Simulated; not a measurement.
## The substitutional impurity B_O in MgO (Fm-3m) at charge 0

One charge state (0) of a substitutional impurity in MgO (Fm-3m), run in a cell of 54 host atoms with 1 O taken out and 1 B put in.

Calculated with an electronic-structure code; plane-wave PAW DFT, r2SCAN; relaxation and single points of a defect supercell.

### Step 1. The starting structure

The cell holds 54 atoms: 27 Mg, 26 O and 1 B. Its edges and angles: a = 8.925 Å, b = 8.925 Å, c = 8.925 Å, α = 60.0°, β = 60.0°, γ = 60.0°. It derives from MgO (space group Fm-3m). Nearest the centre at fractional (0.500, 0.500, 0.500): B28 at 0.00 Å, Mg51 at 2.10 Å, Mg47 at 2.10 Å, Mg35 at 2.10 Å, Mg45 at 2.10 Å, Mg29 at 2.10 Å, Mg33 at 2.10 Å, O30 at 2.98 Å.

Screening for the image-charge correction: ε∞ = 3.24, ε0 = 10.37, from a response run on this crystal (DFPT, PBEsol) at that run's own cell.

The cell's shortest repeat is 8.9 Å.

Spin is on, and the cell's moment is fixed at 1 μB.

### Step 2. Geometry, r2SCAN

Random displacements of about 0.05 Å break the site symmetry at the start, so that the relaxation can reach a distorted minimum if there is one. Forces are taken at one point at (¼, ¼, ¼). The electron count is odd, so at least one spin is unpaired; this run locks the moment at 1 μB.

The input, q0_M1.relax/input.yaml:

```yaml
crystal:
  lattice:
    - [0.0, 6.31124291, 6.31124291]
    - [6.31124291, 0.0, 6.31124291]
    - [6.31124291, 6.31124291, 0.0]
  atoms:
    - { symbol: Mg, position: [0.0, 0.0, 0.0] }
    - { symbol: O, position: [0.16666667, 0.16666667, 0.16666667] }
    - { symbol: Mg, position: [0.0, 0.0, 0.33333333] }
    - { symbol: O, position: [0.16666667, 0.16666667, 0.5] }
    - { symbol: Mg, position: [0.0, 0.0, 0.66666667] }
    - { symbol: O, position: [0.16666667, 0.16666667, 0.83333333] }
    - { symbol: Mg, position: [0.0, 0.33333333, 0.0] }
    - { symbol: O, position: [0.16666667, 0.5, 0.16666667] }
    - { symbol: Mg, position: [0.0, 0.33333333, 0.33333333] }
    - { symbol: O, position: [0.16666667, 0.5, 0.5] }
    - { symbol: Mg, position: [0.0, 0.33333333, 0.66666667] }
    - { symbol: O, position: [0.16666667, 0.5, 0.83333333] }
    - { symbol: Mg, position: [0.0, 0.66666667, 0.0] }
    - { symbol: O, position: [0.16666667, 0.83333333, 0.16666667] }
    - { symbol: Mg, position: [0.0, 0.66666667, 0.33333333] }
    - { symbol: O, position: [0.16666667, 0.83333333, 0.5] }
    - { symbol: Mg, position: [0.0, 0.66666667, 0.66666667] }
    - { symbol: O, position: [0.16666667, 0.83333333, 0.83333333] }
    - { symbol: Mg, position: [0.33333333, 0.0, 0.0] }
    - { symbol: O, position: [0.5, 0.16666667, 0.16666667] }
    - { symbol: Mg, position: [0.33333333, 0.0, 0.33333333] }
    - { symbol: O, position: [0.5, 0.16666667, 0.5] }
    - { symbol: Mg, position: [0.33333333, 0.0, 0.66666667] }
    - { symbol: O, position: [0.5, 0.16666667, 0.83333333] }
    - { symbol: Mg, position: [0.33333333, 0.33333333, 0.0] }
    - { symbol: O, position: [0.5, 0.5, 0.16666667] }
    - { symbol: Mg, position: [0.33333333, 0.33333333, 0.33333333] }
    - { symbol: B, position: [0.5, 0.5, 0.5] }
    - { symbol: Mg, position: [0.33333333, 0.33333333, 0.66666667] }
    - { symbol: O, position: [0.5, 0.5, 0.83333333] }
    - { symbol: Mg, position: [0.33333333, 0.66666667, 0.0] }
    - { symbol: O, position: [0.5, 0.83333333, 0.16666667] }
    - { symbol: Mg, position: [0.33333333, 0.66666667, 0.33333333] }
    - { symbol: O, position: [0.5, 0.83333333, 0.5] }
    - { symbol: Mg, position: [0.33333333, 0.66666667, 0.66666667] }
    - { symbol: O, position: [0.5, 0.83333333, 0.83333333] }
    - { symbol: Mg, position: [0.66666667, 0.0, 0.0] }
    - { symbol: O, position: [0.83333333, 0.16666667, 0.16666667] }
    - { symbol: Mg, position: [0.66666667, 0.0, 0.33333333] }
    - { symbol: O, position: [0.83333333, 0.16666667, 0.5] }
    - { symbol: Mg, position: [0.66666667, 0.0, 0.66666667] }
    - { symbol: O, position: [0.83333333, 0.16666667, 0.83333333] }
    - { symbol: Mg, position: [0.66666667, 0.33333333, 0.0] }
    - { symbol: O, position: [0.83333333, 0.5, 0.16666667] }
    - { symbol: Mg, position: [0.66666667, 0.33333333, 0.33333333] }
    - { symbol: O, position: [0.83333333, 0.5, 0.5] }
    - { symbol: Mg, position: [0.66666667, 0.33333333, 0.66666667] }
    - { symbol: O, position: [0.83333333, 0.5, 0.83333333] }
    - { symbol: Mg, position: [0.66666667, 0.66666667, 0.0] }
    - { symbol: O, position: [0.83333333, 0.83333333, 0.16666667] }
    - { symbol: Mg, position: [0.66666667, 0.66666667, 0.33333333] }
    - { symbol: O, position: [0.83333333, 0.83333333, 0.5] }
    - { symbol: Mg, position: [0.66666667, 0.66666667, 0.66666667] }
    - { symbol: O, position: [0.83333333, 0.83333333, 0.83333333] }
  host:
    repeats: [3, 3, 3]
    atoms:
      - { symbol: Mg, position: [0.0, 0.0, 0.0] }
      - { symbol: O, position: [0.5, 0.5, 0.5] }
basis:
  ecutwfc: 500
  xc_grid: 2
hamiltonian:
  xc: r2scan
  pseudopotentials: { kind: paw, paw: { folder: soft_1 } }
kpoints:
  mp_grid: { grid: [1, 1, 1], shift: [0.25, 0.25, 0.25] }
magnetization:
  spin_polarized: true
  initial_magnetization: 1
  spin_locking: { lock_magnetization: hard }
scf:
  occupations: { method: fixed }
  max_iter: 60
output:
  forces: true
  charged_corrections:
    epsilon: 3.24
    static_epsilon: 10.37
    defect_position: [0.5, 0.5, 0.5]
relax:
  f_tol: 0.02
  max_steps: 80
  random_displacement: { amplitude: 0.05, seed: 9864 }
checkpoint:
  write: "../q0_M1.relax.run"
  compress: false
  write_wavefunctions: true
  write_every: 100000
```

Run with:

```
$ dft run input.yaml --threads 4 --pin off --max-ram 15073MiB --backend cpu --events-out ev --progress --plain --runs-dir out
```

Numbers of over 12 decimals in the logs are rounded to 6 here.

Log:

```text
[... repeated set-up lines and file paths are left out, and long positions are rounded to six places ...]
Warning: This run holds its total moment fixed (magnetization.spin_locking.lock_magnetization: hard) and mixes its density by anderson or broyden (scf.mixing.algorithm, typed or taken by auto). [...]
Engine: dft, aarch64-unknown-linux-gnu
Pseudopotentials: kind: paw
Pseudopotential: Mg, paw, valence charge 10, recommended cutoff 500 eV (meta_gga), soft_1/Mg.paw
Pseudopotential: O, paw, valence charge 6, recommended cutoff 500 eV (meta_gga), soft_1/O.paw
Pseudopotential: B, paw, valence charge 3, recommended cutoff 500 eV (meta_gga), soft_1/B.paw
Functional definition: r2SCAN
  parameter k0 = 0.174
  parameter k1 = 0.065
  parameter a1 = 4.9479
  exchange = r2scan_x(k0 = k0, k1 = k1, a1 = a1)
  correlation = r2scan_c
Crystal: 54 atoms, lattice volume = 502.776 Å³
Basis set: ecut = 500 eV, 12675 PW (Γ), exchange–correlation on 144×144×144 points (8 copies of the dense FFT grid, shifted against one another)
Bands: 269, of which v1, the nominal top of the filled ones, is band 215 counted from 1 (214 counted from 0)
Symmetry: 1 space group operations
k-points: 1
Non-local potential: Mg, projectors of the file, l = 0: 3, l = 1: 2, l = 2: 1
Non-local potential: O, projectors of the file, l = 0: 2, l = 1: 2, l = 2: 1
Non-local potential: B, projectors of the file, l = 0: 2, l = 1: 2, l = 2: 1
PAW form: soft (Blöchl's): semilocal exchange-correlation on the pseudo side does not see the compensation charge
PAW frozen core: Mg, regenerated for the run's functional (the file was generated under x = pbe(κ = 0.804, μ = 0.219515), c = pbe(β = 0.066725))
PAW frozen core: O, regenerated for the run's functional (the file was generated under x = pbe(κ = 0.804, μ = 0.219515), c = pbe(β = 0.066725))
PAW frozen core: B, regenerated for the run's functional (the file was generated under x = pbe(κ = 0.804, μ = 0.219515), c = pbe(β = 0.066725))
PAW one-centre angular grid: Mg, 302 points (default); XC on 224 Gauss nodes
PAW one-centre angular grid: O, 302 points (default); XC on 160 Gauss nodes
PAW one-centre angular grid: B, 302 points (default); XC on 223 of its mesh's 2233 points in the sphere
Initial density: superposition of atomic densities (chi_scale 0.1, normalization cell, long waves kept (reshape's long-wave potential 0.31 eV rms))
Starting moments: Σ|m| = 1 μB on 54 of 54 sites
Initial wavefunctions: pseudopotential atomic-orbital guess
Functional: x = r2scan, c = r2scan; τ floored in thin density (d = 2e-4 eV/Å³)
SCF iter   1: F=—  HF=-67023.203261 eV  |F-HF|=—  |Δ(HF+E_count)|=         —  Δρ=4.66e-2 (↑4.40e-2 ↓4.66e-2)  dr2=5.76e1  dr2_τ=5.46e-1  dr2_m=5.68e-2  M=1.000 μB ∫|m|=1.035 μB  β_m=1.20  ethr=3.10e-3  ⟨swp⟩=5.0  Hψ=1540  notcnv=0  defer=104
preconditioner: auto → Resta (q_TF=auto, 2.657 Å⁻¹)  ε∞=3.1  [insulator: Δε(μ)=0.037 eV  Ē_g=16.858 eV  n_scr=168 (ndim 8)  ℏωp=24.2 eV  f_vac=0.000  ε∞_Penn≈3.1]
spin=Collinear: Resta preconditioning applied to the charge; magnetization (m = ρ↑ − ρ↓) channel mixes plain (no charge-response kernel on spin).
SCF iter   2: F=—  HF=-67024.920854 eV  |F-HF|=—  |Δ(HF+E_count)|=    1.72e0  Δρ=2.92e-2 (↑2.92e-2 ↓2.88e-2)  dr2=1.06e1  dr2_τ=1.81e-1  dr2_m=1.70e-1  M=1.000 μB ∫|m|=1.236 μB  β_m=1.20  ethr=3.10e-3  ⟨swp⟩=4.0  Hψ=1010  notcnv=0  defer=105  κ⁻¹=1.0e0(r=1)
SCF iter   3: F=—  HF=-67027.493163 eV  |F-HF|=—  |Δ(HF+E_count)|=    2.57e0  Δρ=2.14e-2 (↑2.05e-2 ↓2.14e-2)  dr2=6.18e0  dr2_τ=6.55e-2  dr2_m=9.43e-3  M=1.000 μB ∫|m|=1.275 μB  β_m=1.20  ethr=2.48e-3  ⟨swp⟩=2.5  Hψ=740  notcnv=0  defer=105  κ⁻¹=1.6e-1(r=2)
SCF iter   4: F=—  HF=-67028.831524 eV  |F-HF|=—  |Δ(HF+E_count)|=    1.34e0  Δρ=1.55e-2 (↑1.48e-2 ↓1.55e-2)  dr2=2.51e0  dr2_τ=3.81e-2  dr2_m=1.89e-1  M=1.000 μB ∫|m|=2.029 μB  β_m=1.20  ethr=1.44e-3  ⟨swp⟩=2.0  Hψ=578  notcnv=0  defer=105  κ⁻¹=3.5e-2(r=3)
SCF iter   5: F=—  HF=-67030.859586 eV  |F-HF|=—  |Δ(HF+E_count)|=    2.03e0  Δρ=6.63e-3 (↑6.52e-3 ↓6.63e-3)  dr2=3.87e-1  dr2_τ=1.31e-2  dr2_m=5.51e-2  M=1.000 μB ∫|m|=2.411 μB  β_m=1.20  ethr=5.84e-4  ⟨swp⟩=4.0  Hψ=909  notcnv=0  defer=105  κ⁻¹=2.1e-2(r=4)
SCF iter   6: F=—  HF=-67031.235285 eV  |F-HF|=—  |Δ(HF+E_count)|=   3.76e-1  Δρ=3.86e-3 (↑3.52e-3 ↓3.86e-3)  dr2=9.68e-2  dr2_τ=2.55e-3  dr2_m=1.77e-2  M=1.000 μB ∫|m|=2.374 μB  β_m=1.20  ethr=9.02e-5  ⟨swp⟩=2.0  Hψ=739  notcnv=0  defer=105  κ⁻¹=1.6e-3(r=5)
SCF iter   7: F=—  HF=-67031.361798 eV  |F-HF|=—  |Δ(HF+E_count)|=   1.27e-1  Δρ=1.67e-3 (↑1.67e-3 ↓1.50e-3)  dr2=1.98e-2  dr2_τ=4.15e-4  dr2_m=1.37e-3  M=1.000 μB ∫|m|=2.271 μB  β_m=1.20  ethr=2.26e-5  ⟨swp⟩=4.0  Hψ=841  notcnv=0  defer=105  κ⁻¹=3.0e-4(r=6)
SCF iter   8: F=—  HF=-67031.375010 eV  |F-HF|=—  |Δ(HF+E_count)|=   1.32e-2  Δρ=8.14e-4 (↑8.14e-4 ↓6.79e-4)  dr2=4.64e-3  dr2_τ=8.43e-5  dr2_m=3.95e-4  M=1.000 μB ∫|m|=2.280 μB  β_m=1.20  ethr=4.60e-6  ⟨swp⟩=2.5  Hψ=740  notcnv=0  defer=105  κ⁻¹=9.8e-5(r=7)
SCF iter   9: F=—  HF=-67031.380547 eV  |F-HF|=—  |Δ(HF+E_count)|=   5.54e-3  Δρ=2.73e-4 (↑2.66e-4 ↓2.73e-4)  dr2=7.44e-4  dr2_τ=1.48e-5  dr2_m=7.83e-6  M=1.000 μB ∫|m|=2.292 μB  β_m=1.20  ethr=1.08e-6  ⟨swp⟩=3.0  Hψ=849  notcnv=0  defer=105  κ⁻¹=8.4e-6(r=8)
SCF iter  10: F=—  HF=-67031.381606 eV  |F-HF|=—  |Δ(HF+E_count)|=   1.06e-3  Δρ=1.64e-4 (↑1.64e-4 ↓1.27e-4)  dr2=2.31e-4  dr2_τ=4.08e-6  dr2_m=6.43e-6  M=1.000 μB ∫|m|=2.291 μB  β_m=1.20  ethr=1.74e-7  ⟨swp⟩=2.0  Hψ=606  notcnv=0  defer=105  κ⁻¹=1.1e-5(r=8)
SCF iter  11: F=—  HF=-67031.381887 eV  |F-HF|=—  |Δ(HF+E_count)|=   2.81e-4  Δρ=1.04e-4 (↑1.04e-4 ↓6.05e-5)  dr2=8.85e-5  dr2_τ=1.03e-6  dr2_m=5.50e-6  M=1.000 μB ∫|m|=2.291 μB  β_m=1.20  ethr=5.39e-8  ⟨swp⟩=2.0  Hψ=606  notcnv=0  defer=105  κ⁻¹=3.8e-6(r=8)
SCF iter  12: F=—  HF=-67031.381993 eV  |F-HF|=—  |Δ(HF+E_count)|=   1.05e-4  Δρ=5.46e-5 (↑5.46e-5 ↓2.05e-5)  dr2=1.28e-5  dr2_τ=1.25e-7  dr2_m=4.57e-6  M=1.000 μB ∫|m|=2.291 μB  β_m=1.20  ethr=2.06e-8  ⟨swp⟩=3.0  Hψ=1035  notcnv=0  defer=105  κ⁻¹=7.7e-7(r=8)
SCF iter  13: F=—  HF=-67031.382042 eV  |F-HF|=—  |Δ(HF+E_count)|=   4.95e-5  Δρ=3.65e-5 (↑3.65e-5 ↓2.56e-5)  dr2=3.13e-6  dr2_τ=9.14e-8  dr2_m=3.19e-6  M=1.000 μB ∫|m|=2.292 μB  β_m=1.20  ethr=2.33e-9  ⟨swp⟩=5.0  Hψ=1544  notcnv=0  κ⁻¹=3.7e-6(r=8)
SCF iter  14: F=—  HF=-67031.382108 eV  |F-HF|=—  |Δ(HF+E_count)|=   6.62e-5  Δρ=2.78e-5 (↑2.61e-5 ↓2.78e-5)  dr2=6.69e-7  dr2_τ=3.37e-8  dr2_m=3.10e-6  M=1.000 μB ∫|m|=2.293 μB  β_m=1.20  ethr=7.30e-10  ⟨swp⟩=5.0  Hψ=1729  notcnv=0  κ⁻¹=2.7e-6(r=8)
[...]
SCF iter   5: F=—  HF=-67032.721121 eV  |F-HF|=—  |Δ(HF+E_count)|=   6.16e-4  Δρ=2.81e-5 (↑2.81e-5 ↓2.01e-5)  dr2=4.96e-6  dr2_τ=6.31e-8  dr2_m=4.23e-7  M=1.000 μB ∫|m|=2.180 μB  β_m=1.20  ethr=1.21e-8  ⟨swp⟩=2.0  Hψ=829  notcnv=0  defer=96  κ⁻¹=6.8e-4(r=4)
SCF iter   6: F=—  HF=-67032.721127 eV  |F-HF|=—  |Δ(HF+E_count)|=   6.07e-6  Δρ=1.84e-5 (↑1.84e-5 ↓1.67e-5)  dr2=2.47e-6  dr2_τ=3.17e-8  dr2_m=2.55e-7  M=1.000 μB ∫|m|=2.180 μB  β_m=1.20  ethr=1.16e-9  ⟨swp⟩=2.0  Hψ=748  notcnv=0  defer=96  κ⁻¹=7.8e-5(r=5)
SCF iter   7: F=—  HF=-67032.721135 eV  |F-HF|=—  |Δ(HF+E_count)|=   7.84e-6  Δρ=8.67e-6 (↑8.67e-6 ↓7.30e-6)  dr2=2.27e-7  dr2_τ=4.64e-9  dr2_m=2.19e-7  M=1.000 μB ∫|m|=2.179 μB  β_m=1.20  ethr=5.77e-10  ⟨swp⟩=3.0  Hψ=990  notcnv=0  defer=96  κ⁻¹=9.5e-6(r=6)
SCF iter   8: F=—  HF=-67032.721137 eV  |F-HF|=—  |Δ(HF+E_count)|=   2.36e-6  Δρ=7.42e-6 (↑7.42e-6 ↓7.39e-6)  dr2=1.55e-7  dr2_τ=3.14e-9  dr2_m=2.04e-7  M=1.000 μB ∫|m|=2.179 μB  β_m=1.20  ethr=2.33e-11  ⟨swp⟩=5.0  Hψ=1725  notcnv=0  κ⁻¹=2.2e-6(r=7)
SCF iter   9: F=—  HF=-67032.721141 eV  |F-HF|=—  |Δ(HF+E_count)|=   3.70e-6  Δρ=6.98e-6 (↑6.67e-6 ↓6.98e-6)  dr2=1.19e-7  dr2_τ=2.39e-9  dr2_m=1.80e-7  M=1.000 μB ∫|m|=2.179 μB  β_m=1.20  ethr=3.60e-11  ⟨swp⟩=3.0  Hψ=990  notcnv=0  defer=96  κ⁻¹=5.7e-7(r=8)
SCF iter  10: F=—  HF=-67032.721147 eV  |F-HF|=—  |Δ(HF+E_count)|=   5.41e-6  Δρ=6.23e-6 (↑5.97e-6 ↓6.23e-6)  dr2=9.85e-8  dr2_τ=1.84e-9  dr2_m=1.43e-7  M=1.000 μB ∫|m|=2.178 μB  β_m=1.20  ethr=2.33e-11  ⟨swp⟩=5.0  Hψ=1736  notcnv=0  κ⁻¹=1.8e-6(r=8)
SCF iter  11: F=—  HF=-67032.721155 eV  |F-HF|=—  |Δ(HF+E_count)|=   8.66e-6  Δρ=4.88e-6 (↑4.67e-6 ↓4.88e-6)  dr2=7.56e-8  dr2_τ=1.34e-9  dr2_m=8.12e-8  M=1.000 μB ∫|m|=2.177 μB  β_m=1.20  ethr=2.30e-11  ⟨swp⟩=6.0  Hψ=1844  notcnv=0  κ⁻¹=3.4e-6(r=8)
SCF iter  12: F=—  HF=-67032.721165 eV  |F-HF|=—  |Δ(HF+E_count)|=   9.38e-6  Δρ=2.36e-6 (↑2.25e-6 ↓2.36e-6)  dr2=2.41e-8  dr2_τ=4.60e-10  dr2_m=1.31e-8  M=1.000 μB ∫|m|=2.176 μB  β_m=1.20  ethr=1.76e-11  ⟨swp⟩=7.0  Hψ=2154  notcnv=0  κ⁻¹=2.2e-5(r=8)
SCF iter  13: F=-67032.721166 eV  HF=-67032.721166 eV  |F-HF|=9.11e-9  |Δ(HF+E_count)|=   1.49e-6  Δρ=1.24e-6 (↑1.14e-6 ↓1.24e-6)  dr2=8.86e-9  dr2_τ=1.53e-10  dr2_m=9.82e-10  M=1.000 μB ∫|m|=2.175 μB  ethr=5.62e-12  ⟨swp⟩=5.5  Hψ=1820  notcnv=0
SCF 5 converged in 13 iterations: F = -67032.721166 eV  dr2 = 8.86e-9
relax step   5: F+E_penalty+E_count = -67032.72116609 eV  Δ(F+E_penalty+E_count) = -2.628e-3 eV  max|allowed force component| = 1.243e-2 eV/Å  Δτ_max = 0.0082 Å  (13 SCF iters, accepted)
NSCF: frozen V_eff on 1 k-points
the band table was solved once a step of the walk had ended and its energy, with any forces and stress, was formed, with the checks that follow a solve (2223 applications of the Hamiltonian). They found nothing against the state; [...]
iter 1 solved again at ethr=2.07e-12 eV; its pass at ethr=3.10e-3 eV (dr2=8.90e-9 eV) is discarded
SCF iter   1: F=—  HF=-67032.721166 eV  |F-HF|=—  |Δ(HF+E_count)|=         —  Δρ=1.24e-6 (↑1.14e-6 ↓1.24e-6)  dr2=8.86e-9  dr2_τ=1.53e-10  dr2_m=9.81e-10  M=1.000 μB ∫|m|=2.175 μB  β_m=1.20  ethr=2.07e-12  ⟨swp⟩=2.5  Hψ=1765  notcnv=0
SCF iter   2: F=-67032.721166 eV  HF=-67032.721166 eV  |F-HF|=5.97e-9  |Δ(HF+E_count)|=   8.32e-9  Δρ=9.41e-7 (↑8.42e-7 ↓9.41e-7)  dr2=5.09e-9  dr2_τ=8.53e-11  dr2_m=6.42e-10  M=1.000 μB ∫|m|=2.175 μB  ethr=2.06e-12  ⟨swp⟩=3.0  Hψ=1136  notcnv=0
SCF 6 converged in 2 iterations: F = -67032.721166 eV  dr2 = 5.09e-9
NSCF: frozen V_eff on 1 k-points
the band table was solved once a step of the walk had ended and its energy, with any forces and stress, was formed, with the checks that follow a solve (1570 applications of the Hamiltonian). They found nothing against the state; [...]
SCF converged after 2 iterations
Stability not checked: this state was not tested for a lower state beside it, because the mixer in use, unlike msr1, does not test its closes by its own steps (another_mixer; see scf.mixing.algorithm and scf.lower_state_search)
Magnetization: 1.0000 μB (215.0000 up, 214.0000 down)
Absolute magnetization: 2.1653 μB (∫|ρ↑−ρ↓|, with the PAW one-centre terms)
Spin contamination: 1.0183 ħ² per cell (⟨S²⟩ above its minimum at these occupations)
Per-site moments (μB) at R_I (Å): [(-1.4830311519784506e-6, 0.859889), (-0.000340619, 0.866133), (-5.124484995848847e-5, 0.858073), [... 51 left out ...]
Free energy (F): -67032.721166 eV
Harris-Foulkes:  -67032.721166 eV  (|F-HF|=5.97e-9)
Internal energy: -67032.721166 eV  (E = F + TS)
E sigma→0 (E₀):  -67032.721166 eV
Fermi energy:    10.090650 (↑ 9.964108, ↓ 10.090650) eV
--- Per-component energies (eV) ---
  E_band       = -8415.140275
  E_kinetic    = 6490.008276
  E_local      = -45863.068888  (includes V_loc(G=0)·N_el)
  E_nonlocal   = 6620.025642
  E_hartree    = 15307.619533
  E_xc         = -2627.231269
  E_vxc        = -3778.667212  (∫ρ·V_xc dr)
  E_paw        = -12582.416244  (= ΣΔE_a)
  E_vpaw       = -2738.302284  (= ΣTr[D̂ρ^β])
  E_aug_tail   = 0.007193  (compensation charges beyond the density's cutoff)
  E_vtau       = 239.617725  (kinetic-family band-sum trace: ∫τ·v_τ [+ j·A + Jᵃ·Aᵃ] dr)
  E_ewald      = -34376.108880
  E_core_change = -1.556529  (= ΣΔE_core)
  E_smearing   = -0.000000  (= −TS)
  E_closure    = 0.000000  (closes the sum)
  Σ components = -67032.721166   (vs F -67032.721166, Δ=0.00e0)
--- Forces (eV/Å), atoms counted from 1 ---
  atom   1  Mg    -0.00077770    -0.00124925     0.00025962
  atom   2  O     -0.00087939     0.00138979     0.00334090
  [... 9 atoms left out ...]
  atom  12  O      0.00005552     0.00335079    -0.00394562
  [... 15 atoms left out ...]
  atom  28  B     -0.00355974    -0.00000397     0.00246283
  atom  29  Mg     0.00375223    -0.00031253    -0.00043361
  atom  30  O     -0.00259518    -0.00240024     0.00174226
  [... 1 atom left out ...]
  atom  32  O     -0.00349933     0.00128258    -0.00029508
  atom  33  Mg     0.00316915     0.00317215    -0.00084733
  [... 1 atom left out ...]
  atom  35  Mg    -0.00060386    -0.00688900     0.00544627
  [... 9 atoms left out ...]
  atom  45  Mg     0.00474858    -0.00052092    -0.00391236
  [... 1 atom left out ...]
  atom  47  Mg    -0.00074322    -0.00430560     0.00314791
  [... 3 atoms left out ...]
  atom  51  Mg     0.00557598    -0.00254428    -0.00211845
  [... 3 atoms left out ...]
  max |Σ_I F_I| component: 2.55e-2 eV/Å
--- Band table (eV) ---
  k-point 0 ↑: bands = ["-67.2137", "-67.2117", "-67.2112", "-67.2094", [... 261 left out ...] "21.2540", "21.3376", "21.3658", "21.4607"]
  k-point 0 ↓: bands = ["-67.2138", "-67.2117", "-67.2113", "-67.2094", [... 261 left out ...] "21.2816", "21.3614", "21.4260", "21.4753"]
--- Relaxed structure (5 steps of the walk, 4 accepted, 0 SCFs on fresh bases) ---
  F+E_penalty+E_count = -67032.72116609 eV   max|allowed force component| = 1.243e-2 eV/Å
  atoms:
    - { symbol: Mg, position: [-0.000386, 0.000590, -0.000213] }
    - { symbol: O, position: [0.165798, 0.167080, 0.166350] }
    [... 9 atoms left out ...]
    - { symbol: O, position: [0.163088, 0.500578, 0.836362] }
    [... 15 atoms left out ...]
    - { symbol: B, position: [0.499591, 0.500556, 0.499831] }
    - { symbol: Mg, position: [0.325213, 0.325119, 0.674034] }
    - { symbol: O, position: [0.499694, 0.500592, 0.837204] }
    [... 1 atom left out ...]
    - { symbol: O, position: [0.499594, 0.837879, 0.162527] }
    - { symbol: Mg, position: [0.325159, 0.674835, 0.324388] }
    [... 1 atom left out ...]
    - { symbol: Mg, position: [0.325332, 0.675767, 0.675309] }
    [... 9 atoms left out ...]
    - { symbol: Mg, position: [0.673994, 0.325192, 0.324400] }
    [... 1 atom left out ...]
    - { symbol: Mg, position: [0.674104, 0.326165, 0.675212] }
    [... 3 atoms left out ...]
    - { symbol: Mg, position: [0.674214, 0.675805, 0.325477] }
    [... 3 atoms left out ...]
```

Elapsed: 8.1 min, on 4 threads of Arm Neoverse V2, shared host; peak memory 2.4 GiB.

(Continued in part 2 of 2.)

[Logs are printed without paths, hosts, clocks, repeated set-up lines and the standing remarks that a program may print on its own settings, such as how far it seeks lower states.]

[Hosts, paths, dates, database ids (printed as entryN), source tags and the programs' standing remarks are cut or masked in the printed files.]

[A defect's name tells the site on which it was built; relaxed atoms can leave that site.]

[For some hosts the program warned that the k-mesh of the response run may be too coarse for force constants and the static dielectric constant; such warnings are not shown here.]
